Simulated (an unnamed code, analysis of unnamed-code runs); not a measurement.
# S adatom (on top) on monolayer BiS2, part 2 of 3

What does the S adatom (on top) do on monolayer BiS2: height, moment, energy and levels? Model: a cell of 36 host atoms with 1 S put in.

unnamed code; plane-wave PAW DFT, PBE, LDA and PBEsol; supercells relaxed in a periodic cell with vacuum, the primitive cell and the final single points with the Coulomb interaction cut along the normal.

So far. Step 4 (Band edges against the vacuum level): No search for the edges ended, so they are those of this mesh alone, and the true gap can be smaller. The valence top lies 5.72 eV and the conduction bottom 4.23 eV below the vacuum level: a gap of 1.49 eV.

## 5. Relaxing the neutral defect

Level of this step: plane-wave PAW DFT, PBE, fully periodic cell with vacuum; relaxation of a defect in a monolayer at fixed charge, a uniform background where charged; PAW set soft_1 (unnamed code).

Atoms start from random displacements, so no symmetry is imposed. The relaxation runs in a plain periodic cell, 22 Å high against 38 Å with the cut-off, with 19 Å between the perfect sheet and its image; that is cheaper, but a defect with a dipole feels the field of its images there. Several total moments are run in turn (0 without spin polarisation, the others held), because an open shell can settle in more than one spin state.

Input file q0.relax_smeared/input.yaml:

```yaml
crystal:
  lattice:
    - [15.70679089, -0.23453604, 0.0]
    - [-3.04128349, 11.93544651, 0.0]
    - [0.0, 0.0, 22.0]
  atoms:
    - { symbol: Bi, position: [0.48861653, 0.32953884, 0.47918763] }
    - { symbol: Bi, position: [0.1985371, 0.2328457, 0.52081237] }
    - { symbol: S, position: [0.09330596, 0.03110199, 0.57116206] }
    - { symbol: S, position: [0.30097891, 0.1003263, 0.46201567] }
    - { symbol: S, position: [0.09384768, 0.19794923, 0.42883794] }
    - { symbol: S, position: [0.38617472, 0.12872491, 0.53798433] }
    - { symbol: Bi, position: [0.48861653, 0.66287218, 0.47918763] }
    - { symbol: Bi, position: [0.1985371, 0.56617903, 0.52081237] }
    - { symbol: S, position: [0.09330596, 0.36443532, 0.57116206] }
    - { symbol: S, position: [0.30097891, 0.43365964, 0.46201567] }
    - { symbol: S, position: [0.09384768, 0.53128256, 0.42883794] }
    - { symbol: S, position: [0.38617472, 0.46205824, 0.53798433] }
    - { symbol: Bi, position: [0.48861653, 0.99620551, 0.47918763] }
    - { symbol: Bi, position: [0.1985371, 0.89951237, 0.52081237] }
    - { symbol: S, position: [0.09330596, 0.69776865, 0.57116206] }
    - { symbol: S, position: [0.30097891, 0.76699297, 0.46201567] }
    - { symbol: S, position: [0.09384768, 0.86461589, 0.42883794] }
    - { symbol: S, position: [0.38617472, 0.79539157, 0.53798433] }
    - { symbol: Bi, position: [0.98861653, 0.32953884, 0.47918763] }
    - { symbol: Bi, position: [0.6985371, 0.2328457, 0.52081237] }
    - { symbol: S, position: [0.59330596, 0.03110199, 0.57116206] }
    - { symbol: S, position: [0.80097891, 0.1003263, 0.46201567] }
    - { symbol: S, position: [0.59384768, 0.19794923, 0.42883794] }
    - { symbol: S, position: [0.88617472, 0.12872491, 0.53798433] }
    - { symbol: Bi, position: [0.98861653, 0.66287218, 0.47918763] }
    - { symbol: Bi, position: [0.6985371, 0.56617903, 0.52081237] }
    - { symbol: S, position: [0.59330596, 0.36443532, 0.57116206] }
    - { symbol: S, position: [0.80097891, 0.43365964, 0.46201567] }
    - { symbol: S, position: [0.59384768, 0.53128256, 0.42883794] }
    - { symbol: S, position: [0.88617472, 0.46205824, 0.53798433] }
    - { symbol: Bi, position: [0.98861653, 0.99620551, 0.47918763] }
    - { symbol: Bi, position: [0.6985371, 0.89951237, 0.52081237] }
    - { symbol: S, position: [0.59330596, 0.69776865, 0.57116206] }
    - { symbol: S, position: [0.80097891, 0.76699297, 0.46201567] }
    - { symbol: S, position: [0.59384768, 0.86461589, 0.42883794] }
    - { symbol: S, position: [0.88617472, 0.79539157, 0.53798433] }
    - { symbol: S, position: [0.570422, 0.690141, 0.67476718] }
basis:
  ecutwfc: 420
  xc_grid: 2
hamiltonian:
  xc: pbe
  pseudopotentials: { kind: paw, paw: { folder: soft_1 } }
kpoints:
  mp_grid: { grid: [2, 1, 1] }
scf:
  occupations: { method: fermi_dirac, width: 0.01 }
  max_iter: 60
output:
  forces: true
relax:
  f_tol: 0.03
  max_steps: 80
  random_displacement: { amplitude: 0.08, seed: 5634 }
```

Started as:

```
> dft run input.yaml --threads 32 --pin off --max-ram 84787MiB --backend cuda --events-out ev --progress --plain --runs-dir out --max-vram 78GiB
```

Numbers of over 12 decimals in the logs are rounded to 6 here.

The program printed:

```text
[... repeated set-up lines and file paths are left out, and long positions are rounded to six places ...]
[...]
Crystal: 37 atoms, lattice volume = 4108.594 Å³
Basis set: ecut = 420 eV, 80337 PW (Γ), exchange–correlation on 216×180×300 points (8 copies of the dense FFT grid, shifted against one another)
Bands: 202, of which v1, the nominal top of the filled ones, is band 165 counted from 1 (164 counted from 0)
Symmetry: 1 space group operations
k-points: 2
[...]
SCF iter   1: F=—  HF=-171358.321918 eV  |F-HF|=—  |Δ(HF+E_count)|=         —  Δρ=2.12e-2  dr2=3.76e1  ethr=3.10e-3  ⟨swp⟩=8.0  Hψ=1754  notcnv=0  defer=25
[...]
SCF iter   2: F=—  HF=-171349.222895 eV  |F-HF|=—  |Δ(HF+E_count)|=    9.10e0  Δρ=9.30e-3  dr2=5.44e0  ethr=3.10e-3  ⟨swp⟩=3.5  Hψ=843  notcnv=0  defer=63
[...]
SCF iter  11: F=-171348.380888 eV  HF=-171348.380887 eV  |F-HF|=5.29e-7  |Δ(HF+E_count)|=   4.18e-6  Δρ=6.78e-6  dr2=2.52e-6  ethr=6.82e-9  ⟨swp⟩=4.0  Hψ=1234  notcnv=0
SCF 1 converged in 11 iterations: F = -171348.380888 eV  dr2 = 2.52e-6
[...]
relax step   1: F+E_penalty+E_count = -171348.38088780 eV  Δ(F+E_penalty+E_count) = +0.000e0 eV  max|allowed force component| = 2.892e0 eV/Å  Δτ_max = 0.0000 Å  (11 SCF iters, dr2 threshold 2.25e-5 eV, accepted)
[...]
relax step   2: F+E_penalty+E_count = -171349.35267532 eV  Δ(F+E_penalty+E_count) = -9.718e-1 eV  max|allowed force component| = 1.838e0 eV/Å  Δτ_max = 0.1947 Å  (7 SCF iters, dr2 threshold 1.00e-4 eV, accepted)
relax step   3: F+E_penalty+E_count = -171349.62880281 eV  Δ(F+E_penalty+E_count) = -2.761e-1 eV  max|allowed force component| = 7.652e-1 eV/Å  Δτ_max = 0.2000 Å  (7 SCF iters, dr2 threshold 1.00e-4 eV, accepted)
relax step   4: F+E_penalty+E_count = -171349.65566064 eV  Δ(F+E_penalty+E_count) = -2.686e-2 eV  max|allowed force component| = 1.636e-1 eV/Å  Δτ_max = 0.2000 Å  (6 SCF iters, dr2 threshold 1.00e-4 eV, accepted)
relax step   5: F+E_penalty+E_count = -171349.63788569 eV  Δ(F+E_penalty+E_count) = +1.777e-2 eV  max|allowed force component| = 2.996e-1 eV/Å  Δτ_max = 0.2000 Å  (9 SCF iters, dr2 threshold 1.67e-6 eV, rejected (line search))
relax step   6: F+E_penalty+E_count = -171349.67364522 eV  Δ(F+E_penalty+E_count) = -1.798e-2 eV  max|allowed force component| = 2.972e-2 eV/Å  Δτ_max = 0.1000 Å  (10 SCF iters, accepted)
relax step   7: F+E_penalty+E_count = -171349.67514210 eV  Δ(F+E_penalty+E_count) = -1.497e-3 eV  max|allowed force component| = 2.821e-2 eV/Å  Δτ_max = 0.0551 Å  (9 SCF iters, accepted)
[...]
relax step   8: F+E_penalty+E_count = -171349.67552232 eV  Δ(F+E_penalty+E_count) = -3.802e-4 eV  max|allowed force component| = 1.345e-2 eV/Å  Δτ_max = 0.0288 Å  (8 SCF iters, accepted)
SCF converged after 8 iterations
[...]
atom  10  S     -0.00004639     0.00223786    -0.00111444
  atom  11  S     -0.00345357     0.00039379    -0.00157291
  atom  12  S      0.00421639    -0.00004347    -0.00017663
  atom  13  Bi     0.00070180     0.00121343    -0.00280863
  atom  14  Bi     0.00378321    -0.00209007    -0.00095565
  atom  15  S     -0.00433068    -0.00218215    -0.00044303
  atom  16  S      0.00270103    -0.00032386     0.00141166
  atom  17  S      0.00157036     0.00308942     0.00238822
  atom  18  S      0.00154889     0.00021227    -0.00342814
  atom  19  Bi     0.00157489    -0.00158538     0.00145624
  atom  20  Bi    -0.00479587    -0.00192426     0.00543727
  atom  21  S     -0.00176909    -0.00077318     0.00285078
  atom  22  S     -0.00095380    -0.00304660     0.00219685
  atom  23  S      0.00400440     0.00158290    -0.00082827
  atom  24  S     -0.00248588     0.00016060     0.00129017
  atom  25  Bi     0.00233966    -0.00229977    -0.00192629
  atom  26  Bi     0.00164330    -0.00384700    -0.00922421
  atom  27  S     -0.00439145    -0.00353738     0.00018644
  atom  28  S     -0.00406070     0.00590198     0.00452996
  atom  29  S      0.01271796    -0.00202206     0.00724216
  atom  30  S     -0.00106219    -0.00128383    -0.00049526
  atom  31  Bi     0.00389995    -0.00056033     0.00060862
  atom  32  Bi     0.00029772     0.00381268    -0.00851043
  atom  33  S     -0.01344569    -0.00442720    -0.00633446
  atom  34  S      0.00135432    -0.00232993     0.00137299
  atom  35  S      0.01111701     0.00848700     0.01214677
  atom  36  S     -0.00579225    -0.00060874     0.00165459
  atom  37  S      0.00085855     0.00103951    -0.00160533
  max |Σ_I F_I| component: 2.08e-5 eV/Å
--- Relaxed structure (8 steps of the walk, 7 accepted, 0 SCFs on fresh bases) ---
  F+E_penalty+E_count = -171349.67552232 eV   max|allowed force component| = 1.345e-2 eV/Å
  atoms:
    - { symbol: Bi, position: [0.489578, 0.330687, 0.479824] }
    - { symbol: Bi, position: [0.199533, 0.233045, 0.521200] }
    - { symbol: S, position: [0.093811, 0.031422, 0.571671] }
    - { symbol: S, position: [0.300699, 0.099605, 0.462596] }
    - { symbol: S, position: [0.096696, 0.198165, 0.428567] }
    - { symbol: S, position: [0.387414, 0.128818, 0.537761] }
    - { symbol: Bi, position: [0.483567, 0.660904, 0.471804] }
    - { symbol: Bi, position: [0.199392, 0.566218, 0.519926] }
    - { symbol: S, position: [0.093379, 0.365595, 0.570102] }
    - { symbol: S, position: [0.302426, 0.431695, 0.461593] }
    - { symbol: S, position: [0.096007, 0.532368, 0.427506] }
    - { symbol: S, position: [0.388568, 0.465757, 0.537281] }
    - { symbol: Bi, position: [0.489661, 0.995142, 0.479919] }
    - { symbol: Bi, position: [0.199801, 0.899681, 0.521728] }
    - { symbol: S, position: [0.094460, 0.696077, 0.571041] }
    - { symbol: S, position: [0.302096, 0.769563, 0.461909] }
    - { symbol: S, position: [0.096742, 0.865222, 0.429063] }
    - { symbol: S, position: [0.388562, 0.792823, 0.537424] }
    - { symbol: Bi, position: [0.991425, 0.330548, 0.477002] }
    - { symbol: Bi, position: [0.698872, 0.232918, 0.520228] }
    - { symbol: S, position: [0.592865, 0.033933, 0.572563] }
    - { symbol: S, position: [0.801906, 0.100034, 0.461393] }
    - { symbol: S, position: [0.594320, 0.197790, 0.428654] }
    - { symbol: S, position: [0.888177, 0.130179, 0.536783] }
    - { symbol: Bi, position: [0.990516, 0.664189, 0.478960] }
    - { symbol: Bi, position: [0.701973, 0.559230, 0.525016] }
    - { symbol: S, position: [0.592768, 0.360839, 0.572505] }
    - { symbol: S, position: [0.801619, 0.434009, 0.461144] }
    - { symbol: S, position: [0.597535, 0.534612, 0.432234] }
    - { symbol: S, position: [0.887918, 0.461598, 0.536522] }
    - { symbol: Bi, position: [0.990621, 0.995914, 0.479457] }
    - { symbol: Bi, position: [0.702063, 0.908561, 0.525103] }
    - { symbol: S, position: [0.593090, 0.697450, 0.568105] }
    - { symbol: S, position: [0.798800, 0.765926, 0.468649] }
    - { symbol: S, position: [0.597733, 0.863258, 0.432310] }
    - { symbol: S, position: [0.891770, 0.796750, 0.540088] }
    - { symbol: S, position: [0.538709, 0.678451, 0.649880] }
```

The job ended after 9.6 s (1 × NVIDIA GB200 with 32 threads of Arm Neoverse V2, shared host; peak memory 1.6 GiB; 33 s of CPU time).

In the next tables energies count from the displaced start, and moves from the positions in the input.

Step by step:

| step | energy less that of the first step (eV) | largest force component (eV/Å) |
| --- | --- | --- |
| 1 | 0.0000 | 2.8918 |
| 2 | -0.9718 | 1.8383 |
| 3 | -1.2479 | 0.7652 |
| 4 | -1.2748 | 0.1636 |
| 5 | -1.2570 | 0.2996 |
| 6 | -1.2928 | 0.0297 |
| 7 | -1.2943 | 0.0282 |
| 8 | -1.2946 | 0.0134 |

Relaxation step 5 was tried and not accepted.

The atoms that moved most (Å, from the sites as typed, ahead of the random displacement, the mean shift of all atoms taken out):

| atom | dx | dy | dz | length |
| --- | --- | --- | --- | --- |
| S37 | -0.470 | -0.131 | -0.537 | 0.725 |
| Bi7 | -0.080 | -0.021 | -0.152 | 0.173 |
| S34 | -0.038 | -0.011 | 0.156 | 0.161 |
| Bi32 | 0.021 | 0.109 | 0.105 | 0.152 |
| Bi26 | 0.068 | -0.082 | 0.103 | 0.148 |
| S35 | 0.058 | -0.016 | 0.087 | 0.105 |
| S29 | 0.041 | 0.040 | 0.085 | 0.102 |
| S36 | 0.077 | 0.016 | 0.057 | 0.097 |

Final coordinates:

```xyz
37
Lattice="15.7068 -0.2345 0.0000 -3.0413 11.9354 0.0000 0.0000 0.0000 22.0000" Properties=species:S:1:pos:R:3
Bi    6.6840    3.8321   10.5560
Bi    2.4252    2.7348   11.4664
S     1.3779    0.3530   12.5767
S     4.4201    1.1184   10.1772
S     0.9162    2.3424    9.4285
S     5.6932    1.4467   11.8307
Bi    5.5853    7.7747   10.3796
Bi    1.4097    6.7113   11.4385
S     0.3548    4.3417   12.5422
S     3.4373    5.0815   10.1550
S    -0.1111    6.3316    9.4052
S     4.6867    5.4679   11.8202
Bi    4.6645   11.7626   10.5582
Bi    0.4020   10.6912   11.4781
S    -0.6333    8.2859   12.5629
S     2.4046    9.1142   10.1620
S    -1.1119   10.3041    9.4393
S     3.6918    9.3715   11.8232
Bi   14.5667    3.7127   10.4940
Bi   10.2686    2.6161   11.4451
S     9.2087    0.2659   12.5963
S    12.2912    1.0058   10.1506
S     8.7333    2.2213    9.4303
S    13.5545    1.3454   11.8092
Bi   13.5379    7.6951   10.5371
Bi    9.3249    6.5100   11.5504
S     8.2131    4.1678   12.5950
S    11.2709    4.9921   10.1451
S     7.7594    6.2407    9.5091
S    12.5425    5.3012   11.8034
Bi   12.5306   11.6543   10.5481
Bi    8.2639   10.6794   11.5522
S     7.1944    8.1853   12.4984
S    10.2172    8.9544   10.3103
S     6.7630   10.1632    9.5108
S    11.5837    9.3004   11.8820
S     6.3980    7.9713   14.2974
```

All neutral relaxations:

| moment (μB) | filling | outcome | structures computed | largest displacement from the input (Å) | added thickness (Å) | time |
| --- | --- | --- | --- | --- | --- | --- |
| 0 | smeared | converged | 8 | 0.73 | 1.76 | 9.6 s |
| 2 | smeared | converged | 20 | 2.51 | 1.59 | 45 s |

With the common shift of the atoms taken out, the largest displacement is 0.73 Å, and the sheet with its defect is 1.76 Å thicker than the perfect one.

The adatom ends 1.70 Å above the sheet's highest atom, with S33 at 1.98 Å, S12 at 3.92 Å, S18 at 3.92 Å and Bi7 at 4.01 Å nearest.

## 6. Energies and states on the vacuum scale

Single points with the cut-off give energies without the images along the normal, and levels against the vacuum; the images in the plane remain.

The cell differs from the one that the last finished run ended in (c 22.000 → 38.000 Å).

Input file q0.point.pbe/input.yaml:

```yaml
crystal:
  lattice:
    - [15.70679089, -0.23453604, 0.0]
    - [-3.04128349, 11.93544651, 0.0]
    - [0.0, 0.0, 38.0]
  atoms:
    - { symbol: Bi, position: [0.48957797, 0.3306867, 0.48831899] }
    - { symbol: Bi, position: [0.19953339, 0.23304502, 0.51227379] }
[... 9 atom lines left out ...]
    - { symbol: S, position: [0.38856756, 0.46575719, 0.5215838] }
[... 5 atom lines left out ...]
    - { symbol: S, position: [0.38856215, 0.79282332, 0.52166626] }
[... 7 atom lines left out ...]
    - { symbol: Bi, position: [0.70197309, 0.55922954, 0.51448301] }
[... 5 atom lines left out ...]
    - { symbol: Bi, position: [0.70206281, 0.90856141, 0.5145332] }
    - { symbol: S, position: [0.59309001, 0.69744961, 0.53942943] }
[... 3 atom lines left out ...]
    - { symbol: S, position: [0.53870928, 0.67845107, 0.58677275] }
  periodic: [true, true, false]
basis:
  ecutwfc: 420
  xc_grid: 2
hamiltonian:
  xc: pbe
  pseudopotentials: { kind: paw, paw: { folder: soft_1 } }
kpoints:
  mp_grid: { grid: [2, 1, 1] }
scf:
  occupations: { method: fermi_dirac, width: 0.01 }
  max_iter: 60
output:
  forces: true
  eigenvalues: true
  eigenstates: { localisation: true }
  populations: true
checkpoint:
  write: "../q0.point.pbe.run"
  compress: false
  write_wavefunctions: false
  write_every: 100000
```

The program printed:

```text
[...]
Crystal: 37 atoms, lattice volume = 7096.662 Å³
Basis set: ecut = 420 eV, 138811 PW (Γ), exchange–correlation on 216×180×512 points (8 copies of the dense FFT grid, shifted against one another)
Bands: 202, of which v1, the nominal top of the filled ones, is band 165 counted from 1 (164 counted from 0)
[...]
k-points: 2
[...]
SCF iter   1: F=—  HF=-171359.417730 eV  |F-HF|=—  |Δ(HF+E_count)|=         —  Δρ=1.60e-2  dr2=3.71e1  ethr=3.10e-3  ⟨swp⟩=10.5  Hψ=2004  notcnv=0  defer=44
[...]
SCF iter   2: F=—  HF=-171351.335367 eV  |F-HF|=—  |Δ(HF+E_count)|=    8.08e0  Δρ=8.11e-3  dr2=1.12e1  ethr=3.10e-3  ⟨swp⟩=5.0  Hψ=1082  notcnv=0  defer=63
[...]
SCF iter  13: F=—  HF=-171349.673248 eV  |F-HF|=—  |Δ(HF+E_count)|=   4.51e-7  Δρ=1.69e-6  dr2=3.39e-7  ethr=4.60e-10  ⟨swp⟩=3.0  Hψ=749  notcnv=0  defer=63
SCF iter  14: F=-171349.673248 eV  HF=-171349.673248 eV  |F-HF|=1.61e-8  |Δ(HF+E_count)|=   8.19e-8  Δρ=7.98e-7  dr2=8.12e-8  ethr=3.03e-11  ⟨swp⟩=27.5  Hψ=2900  notcnv=0
SCF 1 converged in 14 iterations: F = -171349.673248 eV  dr2 = 8.12e-8
[...]
SCF converged after 14 iterations
Free energy (F): -171349.673248 eV
[...]
Fermi energy:    -4.712994 eV
[...]
--- Löwdin populations: 37 sites ---
[...]
spilling = 0.006236 (of n_electrons = 330.000000)
[...]
```

The job ended after 4.6 s (1 × NVIDIA GB200 with 32 threads; peak memory 3.2 GiB).

With the cut-off the largest force on the relaxed structure is 0.017 eV/Å, so the structure stays at rest.

States next to the filling edge at the first k-point, on the run's own zero (eigenstates.tsv). The participation number counts the atoms that a state is spread over, of 37; bands count from 0.

| spin | band | energy (eV) | occupation | participation | largest share on | share |
| --- | --- | --- | --- | --- | --- | --- |
| both | 159 | -6.197 | 2.00 | 13.8 | S18 | 0.15 |
| both | 160 | -6.132 | 2.00 | 15.9 | S12 | 0.13 |
| both | 161 | -6.096 | 2.00 | 13.7 | S34 | 0.15 |
| both | 162 | -5.852 | 2.00 | 17.7 | S34 | 0.08 |
| both | 163 | -5.465 | 2.00 | 2.9 | S37 | 0.57 |
| both | 164 | -5.113 | 2.00 | 2.5 | S37 | 0.61 |
| both | 165 | -4.320 | 0.00 | 31.9 | Bi1 | 0.05 |
| both | 166 | -4.194 | 0.00 | 28.3 | Bi19 | 0.05 |
| both | 167 | -3.797 | 0.00 | 28.7 | Bi32 | 0.07 |
| both | 168 | -3.671 | 0.00 | 28.2 | Bi7 | 0.07 |
| both | 169 | -3.626 | 0.00 | 28.8 | Bi13 | 0.06 |

Under PBE at the first k-point of a 2×1×1 Γ-centred mesh, the highest filled state is spread over 3 of 37 atoms, and the lowest empty one, 0.79 eV above it, is spread over 32 of 37 atoms.

Formation energy from total energies, with S (S12 rings, Pnnm; not the stable S8 form) as references:

| total moment (μB) | formation energy (eV) |
| --- | --- |
| 0 | 1.16 |
| 2 | 1.97 |

At the limits that the elements set: 1.53 eV (Bi-rich) and 1.16 eV (S-rich); other compounds of these elements are not counted.

(Continued in part 3 of 3.)

[Logs are printed without paths, hosts, clocks, repeated set-up lines and the standing remarks that a program may print on its own settings, such as how far it seeks lower states.]

[Hosts, paths, dates, database ids (printed as entryN), source tags and the programs' standing remarks are cut or masked in the printed files.]

[Maps of the electrostatic potential energy from the unnamed code leave out the sawtooth potential of an applied field or a dipole correction, so their vacuum need not be flat.]
